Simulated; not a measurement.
# Calculated records

```json
{"subject": "Be3N2 (P-3m1): from the cell to its phonons", "lattice_ang": [[2.8051, 0.0, 0.0], [-1.4025, 2.4293, 0.0], [0.0, 0.0, 4.6328]], "atoms": [["Be", 0.0, 0.0, 0.0], ["Be", 0.6667, 0.3333, 0.6491], ["Be", 0.3333, 0.6667, 0.3509], ["N", 0.3333, 0.6667, 0.7477], ["N", 0.6667, 0.3333, 0.2523]], "method": "DFT PBEsol, scalar-relativistic, plane waves, PAW", "program": "unnamed code", "settings_of_one_run": "cutoff 420 eV, 12×12×8 k-mesh, 4×4×4 q-mesh, fixed occupations", "cost": "4 runs, 11 min in all on 4 threads of Arm Neoverse V1, shared host (the runs of this entry)", "notes": "The program’s warnings: phonon interpolation lacks quadrupole term and vibrations at or below zero. The program warns that the interpolation holds no quadrupole term, so branches close to Γ can be off in this crystal. With the macroscopic field of the longitudinal modes the top of the zone-centre spectrum lies at 1090 cm⁻¹, against 818 cm⁻¹ without it. These are harmonic frequencies at zero temperature: anharmonic shifts, linewidths and thermal expansion are left out.", "results": {"space_group_after_relaxation_within_0p01_a": "P-3m1", "volume_per_atom": "6.31 Å³", "gap_on_the_k_mesh": "4.22 eV", "highest_optical_mode_at_the_zone_centre_no_lo_to_term": "818 cm⁻¹", "top_of_the_zone_centre_spectrum_with_the_field": "1090 cm⁻¹", "lowest_optical_zone_centre_mode": "-90.3 cm⁻¹", "mean_high_frequency_dielectric_constant": "5.21", "largest_born_charge_third_of_the_trace": "-2.80 e", "lowest_mode_on_the_q_mesh_acoustic_modes_at_gamma_apart": "-214 cm⁻¹", "highest_frequency_on_the_path_or_at_a_solved_wavevector": "1090 cm⁻¹", "imaginary_modes_on_the_4x4x4_q_mesh": "yes"}}
```

[Logs are printed without paths, hosts, clocks, repeated set-up lines and the standing remarks that a program may print on its own settings, such as how far it seeks lower states.]

[Hosts, paths, dates, database ids (printed as entryN), source tags and the programs' standing remarks are cut or masked in the printed files.]
